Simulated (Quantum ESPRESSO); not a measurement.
## LiPF6 (R-3): cell and dielectric tensors by ph.x

Aim: the relaxed cell of LiPF6 (R-3) and its electronic and static dielectric tensors, which screen a charged defect from its periodic copies.

Main program and level: Quantum ESPRESSO 7.5; Quantum ESPRESSO plane-wave DFT, PBEsol, GBRV 1.5 PBEsol potentials.

**1. The starting structure**

The structure is trigonal, space group R-3 (No. 148). Conventional cell: a = 4.803 Å, b = 4.803 Å, c = 12.461 Å, α = 90.00°, β = 90.00°, γ = 120.00°. Nearest to Li lie 6 F at 1.99 Å. P has 6 F at 1.62 Å nearest. F has 1 P at 1.62 Å and 1 Li at 1.99 Å nearest. Farther neighbours and most contacts between anions are not listed.

**2. Relaxing cell and atoms**

Linear response needs a structure at rest, so cell and atoms are relaxed first, and a last SCF run takes the basis of the final cell.

Contents of pw.in:

```
&CONTROL
  calculation = 'vc-relax'
  prefix = 'pwscf'
  outdir = './tmp'
  pseudo_dir = './pseudo'
  tprnfor = .true.
  tstress = .true.
  disk_io = 'low'
  nstep = 70
  forc_conv_thr = 0.00019
  etot_conv_thr = 0.0001
/
&SYSTEM
  ibrav = 0
  nat = 8
  ntyp = 3
  ecutwfc = 40
  ecutrho = 324
  nbnd = 29
  occupations = 'fixed'
/
&ELECTRONS
  conv_thr = 8d-09
  electron_maxstep = 100
  mixing_beta = 0.5
/
&IONS
  ion_dynamics = 'bfgs'
/
&CELL
  press_conv_thr = 0.3
/
ATOMIC_SPECIES
Li     6.9400 li_pbesol_v1.4.uspp.F.UPF
P     30.9738 p_pbesol_v1.5.uspp.F.UPF
F     18.9984 f_pbesol_v1.4.uspp.F.UPF
CELL_PARAMETERS angstrom
   2.4012630000    1.3863699000    4.1537747000
  -2.4012630000    1.3863699000    4.1537747000
   0.0000000000   -2.7727397000    4.1537747000
ATOMIC_POSITIONS crystal
Li     0.5000000000    0.5000000000    0.5000000000
P      1.0000000000    0.0000000000    0.0000000000
F      0.6739157100    0.8830614000    0.2186318000
F      0.8830614000    0.2186318000    0.6739157100
F      0.2186318000    0.6739157100    0.8830614000
F      0.1169386000    0.7813682000    0.3260842900
F      0.7813682000    0.3260842900    0.1169386000
F      0.3260842900    0.1169386000    0.7813682000
K_POINTS automatic
7 7 7 0 0 0
```

Run with:

```bash
> OMP_NUM_THREADS=1 mpirun -n 8 pw.x -nk 8 -in pw.in > pw.out
```

What it wrote:

```text
[shortened: banners, details of potentials and solvers, and blank lines are left out]
     Message from routine setup:
     using ibrav=0 with symmetry is DISCOURAGED, use correct ibrav instead
     K-points division:     npool     =       8
     G-vector sticks info
     bravais-lattice index     =            0
     lattice parameter (alat)  =       9.4377  a.u.
     unit-cell volume          =     559.8989 (a.u.)^3
     number of atoms/cell      =            8
     number of atomic types    =            3
     number of electrons       =        50.00
     number of Kohn-Sham states=           29
     kinetic-energy cutoff     =      40.0000  Ry
     charge density cutoff     =     324.0000  Ry
     scf convergence threshold =      8.0E-09
     mixing beta               =       0.5000
     number of iterations used =            8  plain     mixing
     energy convergence thresh.=      1.0E-04
     force convergence thresh. =      1.9E-04
     press convergence thresh. =      3.0E-01
     Exchange-correlation= SLA  PW   PSX  PSC
                           (   1   4  10   8   0   0   0)
     nstep                     =           70
     crystal axes: (cart. coord. in units of alat)
               a(1) = (   0.480811   0.277597   0.831721 )
               a(2) = (  -0.480811   0.277597   0.831721 )
               a(3) = (   0.000000  -0.555193   0.831721 )
     PseudoPot. # 1 for Li read from file:
     li_pbesol_v1.4.uspp.F.UPF
     Pseudo is Ultrasoft, Zval =  3.0
     PseudoPot. # 2 for P  read from file:
     p_pbesol_v1.5.uspp.F.UPF
     Pseudo is Ultrasoft + core correction, Zval =  5.0
[...]
PseudoPot. # 3 for F  read from file:
     f_pbesol_v1.4.uspp.F.UPF
     Pseudo is Ultrasoft, Zval =  7.0
     atomic species   valence    mass     pseudopotential
     Li                3.00     6.94000     Li( 1.00)
     P                 5.00    30.97380     P ( 1.00)
     F                 7.00    18.99840     F ( 1.00)
      6 Sym. Ops., with inversion, found
     site n.     atom                  positions (alat units)
         1        Li     tau(   1) = (   0.0000000   0.0000000   1.2475822  )
         2        P      tau(   2) = (   0.4808113   0.2775966   0.8317215  )
[...]
number of k points=    60
                       cart. coord. in units 2pi/alat
        k(    1) = (   0.0000000   0.0000000   0.0000000), wk =   0.0058309
        k(    2) = (   0.0000000  -0.1715405   0.0572536), wk =   0.0349854
[...]
Dense  grid:    54999 G-vectors     FFT dimensions: (  60,  60,  60)
     Smooth grid:    19129 G-vectors     FFT dimensions: (  40,  40,  40)
     starting charge      49.5490, renormalised to      50.0000
     Self-consistent Calculation
     iteration #  1     ecut=    40.00 Ry     beta= 0.50
     total energy              =    -321.38594422 Ry
     estimated scf accuracy    <       0.65211333 Ry
     iteration #  2     ecut=    40.00 Ry     beta= 0.50
[...]
total energy              =    -321.60303674 Ry
     estimated scf accuracy    <       0.00000004 Ry
     iteration #  9     ecut=    40.00 Ry     beta= 0.50
[...]
k = 0.0000 0.0000 0.0000 (  2373 PWs)   bands (ev):
   -39.8767 -23.2385 -20.9261 -20.9038 -20.9038 -20.0398 -20.0398  -8.1979
    -5.2219  -5.2219  -5.0158  -3.2389  -3.0612  -3.0612  -2.1454  -2.1454
[...]
k = 0.0000-0.1715 0.0573 (  2396 PWs)   bands (ev):
   -39.8767 -23.2151 -20.9443 -20.9185 -20.9021 -20.0508 -20.0409  -8.1421
    -5.2272  -5.1499  -4.9933  -3.1594  -3.0609  -2.9633  -2.2373  -2.2144
[...]
[... the bands of further k-points are left out ...]
     highest occupied, lowest unoccupied level (ev):     0.4340    8.6318
!    total energy              =    -321.60303675 Ry
     estimated scf accuracy    <          1.4E-09 Ry
[...]
convergence has been achieved in   9 iterations
     Forces acting on atoms (cartesian axes, Ry/au):
     atom    1 type  1   force =     0.00000000    0.00000000    0.00000000
     atom    2 type  2   force =     0.00000000   -0.00000000   -0.00000000
[...]
Total force =     0.028604     Total SCF correction =     0.000061
          total   stress  (Ry/bohr**3)                   (kbar)     P=       35.33
   0.00023247  -0.00000000  -0.00000000           34.20       -0.00       -0.00
   0.00000000   0.00023247  -0.00000000            0.00       34.20       -0.00
[...]
number of scf cycles    =   1
     number of bfgs steps    =   0
     enthalpy           new  =    -321.6030367499 Ry
     new trust radius        =       0.0302322359 bohr
[...]
new unit-cell volume =    570.04417 a.u.^3 (    84.47183 Ang^3 )
[...]
CELL_PARAMETERS (angstrom)
   2.415218246   1.394426965   4.180310268
  -2.415218246   1.394426965   4.180310268
[...]
ATOMIC_POSITIONS (crystal)
Li               0.5000000000        0.5000000000        0.5000000000
P                1.0000000000       -0.0000000000        0.0000000000
[...]
Self-consistent Calculation
     iteration #  1     ecut=    40.00 Ry     beta= 0.50
     total energy              =    -321.60409958 Ry
     estimated scf accuracy    <       0.00057863 Ry
[... 113 further cycles ...]
     iteration #  1     ecut=    40.00 Ry     beta= 0.50
     c_bands:  1 eigenvalues not converged
     c_bands:  1 eigenvalues not converged
     c_bands:  1 eigenvalues not converged
     c_bands:  1 eigenvalues not converged
[...]
total energy              =    -321.60618749 Ry
     estimated scf accuracy    <          1.2E-10 Ry
     iteration # 10     ecut=    40.00 Ry     beta= 0.50
     End of self-consistent calculation
          k = 0.0000 0.0000 0.0000 (  2531 PWs)   bands (ev):
   -40.4140 -23.4634 -21.2471 -21.2222 -21.2222 -20.3841 -20.3841  -8.5452
    -5.5200  -5.5200  -5.3482  -3.4958  -3.3378  -3.3378  -2.5145  -2.5145
[...]
k =-0.0000-0.1692 0.0564 (  2502 PWs)   bands (ev):
   -40.4140 -23.4427 -21.2593 -21.2380 -21.2206 -20.3940 -20.3858  -8.4927
    -5.5276  -5.4527  -5.3223  -3.4232  -3.3356  -3.2496  -2.5980  -2.5792
[...]
[... the bands of further k-points are left out ...]
     highest occupied, lowest unoccupied level (ev):     0.0437    7.9367
!    total energy              =    -321.60618749 Ry
     estimated scf accuracy    <          7.4E-12 Ry
     The total energy is the sum of the following terms:
     one-electron contribution =    -176.58278515 Ry
     hartree contribution      =     113.48881208 Ry
     xc contribution           =     -64.96580668 Ry
     ewald contribution        =    -193.54640775 Ry
     convergence has been achieved in  10 iterations
     Forces acting on atoms (cartesian axes, Ry/au):
     atom    1 type  1   force =     0.00000000   -0.00000000   -0.00000000
     atom    2 type  2   force =    -0.00000000   -0.00000000   -0.00000000
[...]
Total force =     0.000158     Total SCF correction =     0.000017
     SCF correction compared to forces is large: reduce conv_thr to get better values
          total   stress  (Ry/bohr**3)                   (kbar)     P=        3.66
   0.00002488  -0.00000000  -0.00000000            3.66       -0.00       -0.00
   0.00000000   0.00002488  -0.00000000            0.00        3.66       -0.00
[...]
JOB DONE.
```

Run time: 3.4 min. Hardware: 8 MPI ranks of Arm Neoverse V2, shared host; peak memory 0.99 GiB; 27 min of CPU time.

The volume goes from 82.97 to 86.57 Å³, a change of 4.3 %.

**3. Response to a field and to displacements**

After an SCF run on the relaxed cell, ph.x solves the response to a uniform field (electronic tensor, Born charges) and to each displacement at the zone centre; dynmat.x imposes the sum rule and adds the polar modes' share, which gives the static tensor.

Contents of pw.in:

```
&CONTROL
  calculation = 'scf'
  prefix = 'pwscf'
  outdir = './tmp'
  pseudo_dir = './pseudo'
  tprnfor = .true.
  disk_io = 'low'
/
&SYSTEM
  ibrav = 0
  nat = 8
  ntyp = 3
  ecutwfc = 40
  ecutrho = 324
  nbnd = 29
  occupations = 'fixed'
/
&ELECTRONS
  conv_thr = 8d-09
  electron_maxstep = 100
  mixing_beta = 0.5
/
ATOMIC_SPECIES
Li     6.9400 li_pbesol_v1.4.uspp.F.UPF
P     30.9738 p_pbesol_v1.5.uspp.F.UPF
F     18.9984 f_pbesol_v1.4.uspp.F.UPF
CELL_PARAMETERS angstrom
   2.4349581377    1.4058237964    4.2149168677
  -2.4349581377    1.4058237964    4.2149168677
   0.0000000000   -2.8116474929    4.2149168682
ATOMIC_POSITIONS crystal
Li     0.5000000000    0.5000000000    0.5000000000
P      1.0000000000    0.0000000000    0.0000000000
F      0.6790117608    0.8798014090    0.2185201094
F      0.8798014091    0.2185201095    0.6790117606
F      0.2185201093    0.6790117607    0.8798014091
F      0.1201985909    0.7814798905    0.3209882394
F      0.7814798907    0.3209882393    0.1201985909
F      0.3209882392    0.1201985910    0.7814798906
K_POINTS automatic
6 6 6 0 0 0
```

Contents of ph.in:

```
dielectric tensors
&INPUTPH
  prefix = 'pwscf'
  outdir = './tmp'
  tr2_ph = 1d-15
  epsil = .true.
  trans = .true.
  fildyn = 'dyn'
  alpha_mix(1) = 0.5
/
0.0 0.0 0.0
```

Contents of dynmat.in:

```
&INPUT
  fildyn = 'dyn'
  asr = 'crystal'
  lperm = .true.
/
```

Run with:

```bash
> OMP_NUM_THREADS=1 mpirun -n 8 pw.x -nk 8 -in pw.in > pw.out
> OMP_NUM_THREADS=1 mpirun -n 8 ph.x -nk 8 -in ph.in > ph.out
> OMP_NUM_THREADS=1 dynmat.x -in dynmat.in > dynmat.out
```

What it wrote:

```text
[shortened: banners, details of potentials and solvers, and blank lines are left out]
[banner, memory and clock lines left out]
     ./tmp/pwscf.save/
     IMPORTANT: XC functional enforced from input :
     Exchange-correlation= PBESOL
                           (   1   4  10   8   0   0   0)
     Any further DFT definition will be discarded
     Please, verify this is what you really want
     G-vector sticks info
     Number and degeneracy of irreps per q-point
       N         xq(1)         xq(2)         xq(3)   N irreps
Eigenvectors exchange needed    4    7
Eigenvectors exchange needed    6    9
Eigenvectors exchange needed    8    9
Eigenvectors exchange needed   15   20
Eigenvectors exchange needed   17   22
Eigenvectors exchange needed   19   24
Eigenvectors exchange needed   21   24
Eigenvectors exchange needed   23   24
       1   0.000000000   0.000000000   0.000000000      16
        1   1   1   2   2   2   1   1   1   1   1   2   2   2   2   2
     Calculation of q =    0.0000000   0.0000000   0.0000000
     dielectric tensors
     bravais-lattice index     =            0
     lattice parameter (alat)  =       9.5746  a.u.
     unit-cell volume          =     584.1969 (a.u.)^3
     number of atoms/cell      =            8
     number of atomic types    =            3
     kinetic-energy cut-off    =      40.0000  Ry
     charge density cut-off    =     324.0000  Ry
     convergence threshold     =      1.0E-15
     beta                      =       0.5000
     number of iterations used =            4
     Exchange-correlation= PBESOL
                           (   1   4  10   8   0   0   0)
     crystal axes: (cart. coord. in units of alat)
               a(1) = (  0.4806  0.2775  0.8319 )
               a(2) = ( -0.4806  0.2775  0.8319 )
               a(3) = (  0.0000 -0.5549  0.8319 )
     Atoms inside the unit cell:
     site n.  atom      mass           positions (alat units)
        1  Li      6.9400   tau(    1) = (    0.00000    0.00000    1.24784  )
        2  P      30.9738   tau(    2) = (    0.48059    0.27747    0.83190  )
        3  F      18.9984   tau(    3) = (   -0.09650    0.31125    1.47855  )
        4  F      18.9984   tau(    4) = (    0.31780   -0.07206    1.47855  )
        5  F      18.9984   tau(    5) = (   -0.22131   -0.23920    1.47855  )
        6  F      18.9984   tau(    6) = (   -0.31780    0.07206    1.01713  )
        7  F      18.9984   tau(    7) = (    0.22131    0.23920    1.01713  )
        8  F      18.9984   tau(    8) = (    0.09650   -0.31125    1.01713  )
     Computing dynamical matrix for
                    q = (   0.0000000   0.0000000   0.0000000 )
      7 Sym.Ops. (with q -> -q+G )
     G cutoff =  752.3568  (  57573 G-vectors)     FFT grid: ( 60, 60, 60)
     G cutoff =  371.5342  (  19989 G-vectors)  smooth grid: ( 40, 40, 40)
     number of k points=    40
                       cart. coord. in units 2pi/alat
        k(    1) = (   0.0000000   0.0000000   0.0000000), wk =   0.0092593
[... left out ...]
     PseudoPot. # 1 for Li read from file:
     li_pbesol_v1.4.uspp.F.UPF
     Pseudo is Ultrasoft, Zval =  3.0
     PseudoPot. # 2 for P  read from file:
     p_pbesol_v1.5.uspp.F.UPF
[... left out ...]
     Representation #   1 mode #   1
     Self-consistent Calculation
[... left out ...]
     Self-consistent Calculation
[... left out ...]
     Self-consistent Calculation
[... left out ...]
     Self-consistent Calculation
[... left out ...]
          Dielectric constant in cartesian axis
          (       1.940515479       0.000000010      -0.000000000 )
          (      -0.000000010       1.940515443      -0.000000007 )
          (       0.000000000      -0.000000007       1.942435966 )
[... left out ...]
     freq (    1) =       0.073440 [THz] =       2.449697 [cm-1]
     freq (    2) =       0.145160 [THz] =       4.842005 [cm-1]
     freq (    3) =       0.145160 [THz] =       4.842005 [cm-1]
     freq (    4) =       2.788332 [THz] =      93.008757 [cm-1]
     freq (    5) =       2.788332 [THz] =      93.008758 [cm-1]
     freq (    6) =       3.506322 [THz] =     116.958325 [cm-1]
     freq (    7) =       7.582432 [THz] =     252.922700 [cm-1]
     freq (    8) =       7.806389 [THz] =     260.393117 [cm-1]
     freq (    9) =       7.806389 [THz] =     260.393121 [cm-1]
     freq (   10) =       8.787386 [THz] =     293.115642 [cm-1]
     freq (   11) =       8.787386 [THz] =     293.115643 [cm-1]
     freq (   12) =       9.255486 [THz] =     308.729772 [cm-1]
     freq (   13) =      13.341644 [THz] =     445.029326 [cm-1]
     freq (   14) =      13.390866 [THz] =     446.671208 [cm-1]
     freq (   15) =      13.390866 [THz] =     446.671209 [cm-1]
     freq (   16) =      15.783078 [THz] =     526.466816 [cm-1]
     freq (   17) =      15.927352 [THz] =     531.279289 [cm-1]
     freq (   18) =      15.927353 [THz] =     531.279294 [cm-1]
     freq (   19) =      16.404503 [THz] =     547.195315 [cm-1]
     freq (   20) =      16.404503 [THz] =     547.195319 [cm-1]
     freq (   21) =      21.770219 [THz] =     726.176343 [cm-1]
     freq (   22) =      23.842863 [THz] =     795.312295 [cm-1]
     freq (   23) =      23.842863 [THz] =     795.312307 [cm-1]
     freq (   24) =      24.147783 [THz] =     805.483348 [cm-1]
[... left out ...]
     freq (   1-   1) =          2.4  [cm-1]   --> A_u             I
     freq (   2-   2) =          4.8  [cm-1]   --> E_u             I
     freq (   3-   3) =          4.8  [cm-1]   --> E_u*            I
     freq (   4-   4) =         93.0  [cm-1]   --> E_g             R
     freq (   5-   5) =         93.0  [cm-1]   --> E_g*            R
     freq (   6-   6) =        117.0  [cm-1]   --> A_g             R
     freq (   7-   7) =        252.9  [cm-1]   --> A_u             I
     freq (   8-   8) =        260.4  [cm-1]   --> E_u             I
     freq (   9-   9) =        260.4  [cm-1]   --> E_u*            I
     freq (  10-  10) =        293.1  [cm-1]   --> E_u             I
     freq (  11-  11) =        293.1  [cm-1]   --> E_u*            I
     freq (  12-  12) =        308.7  [cm-1]   --> A_u             I
     freq (  13-  13) =        445.0  [cm-1]   --> A_g             R
     freq (  14-  14) =        446.7  [cm-1]   --> E_g             R
     freq (  15-  15) =        446.7  [cm-1]   --> E_g*            R
     freq (  16-  16) =        526.5  [cm-1]   --> A_u             I
     freq (  17-  17) =        531.3  [cm-1]   --> E_u             I
     freq (  18-  18) =        531.3  [cm-1]   --> E_u*            I
     freq (  19-  19) =        547.2  [cm-1]   --> E_g             R
     freq (  20-  20) =        547.2  [cm-1]   --> E_g*            R
     freq (  21-  21) =        726.2  [cm-1]   --> A_g             R
     freq (  22-  22) =        795.3  [cm-1]   --> E_u             I
     freq (  23-  23) =        795.3  [cm-1]   --> E_u*            I
     freq (  24-  24) =        805.5  [cm-1]   --> A_u             I
```

It took 13 min on 8 MPI ranks; peak memory 1.4 GiB.

dynmat.x ends with

```
# mode   [cm-1]    [THz]      IR
    1     -0.00   -0.0000    0.0000
    2      0.00    0.0000    0.0000
    3      0.00    0.0000    0.0000
    4     93.01    2.7883    0.0000
    5     93.01    2.7883    0.0000
    6    116.96    3.5063    0.0000
    7    253.21    7.5911    7.3145
    8    260.71    7.8158    6.2681
    9    260.71    7.8158    6.2681
   10    293.15    8.7885    0.9088
   11    293.15    8.7885    0.9088
   12    308.74    9.2559    1.0641
   13    445.03   13.3416    0.0000
   14    446.67   13.3909    0.0000
   15    446.67   13.3909    0.0000
   16    526.47   15.7832    0.3667
   17    531.27   15.9270    1.0090
   18    531.27   15.9270    1.0090
   19    547.20   16.4045    0.0000
   20    547.20   16.4045    0.0000
   21    726.18   21.7702    0.0000
   22    795.31   23.8429   14.0011
   23    795.31   23.8429   14.0011
   24    805.47   24.1475   13.7054

Electronic dielectric permittivity tensor (relative, adimensional)
         1.940515   -0.000000    0.000000
         0.000000    1.940515   -0.000000
        -0.000000   -0.000000    1.942436

 ... with zone-center polar mode contributions
         5.106555    0.000000    0.000000
         0.000000    5.106554   -0.000000
         0.000000   -0.000000    5.581205
```

Electronic dielectric tensor:

```
1.94 0.00 0.00
0.00 1.94 0.00
0.00 0.00 1.94
```

Static dielectric tensor:

```
5.11 0.00 0.00
0.00 5.11 0.00
0.00 0.00 5.58
```

Optical modes at the zone centre without the long-range field (cm⁻¹): 93, 93, 117, 253, 261, 261, 293, 293, 309, 445, 447, 447, 526, 531, 531, 547, 547, 726, 795, 795, 805.

**4. Outcome**

```
electronic dielectric constant, mean              : 1.94
static dielectric constant, mean                  : 5.26
lowest optical mode                               : 93 cm⁻¹
highest optical mode without the long-range field : 805 cm⁻¹
```

**Reading.** The electrons alone screen by 1.94 on average and the ions raise this to 5.26, so the ions give 63 % of the static constant. The static tensor is anisotropic, from 5.11 to 5.58. All optical modes are real, so the cell is stable against zone-centre distortions; other wavevectors weren't tested. A semilocal functional tends to give too large an electronic constant, the mesh wasn't converged for it, and all is harmonic and at 0 K.

[Logs are printed without paths, hosts, clocks, repeated set-up lines and the standing remarks that a program may print on its own settings, such as how far it seeks lower states.]

[Hosts, paths, dates, database ids (printed as entryN), source tags and the programs' standing remarks are cut or masked in the printed files.]
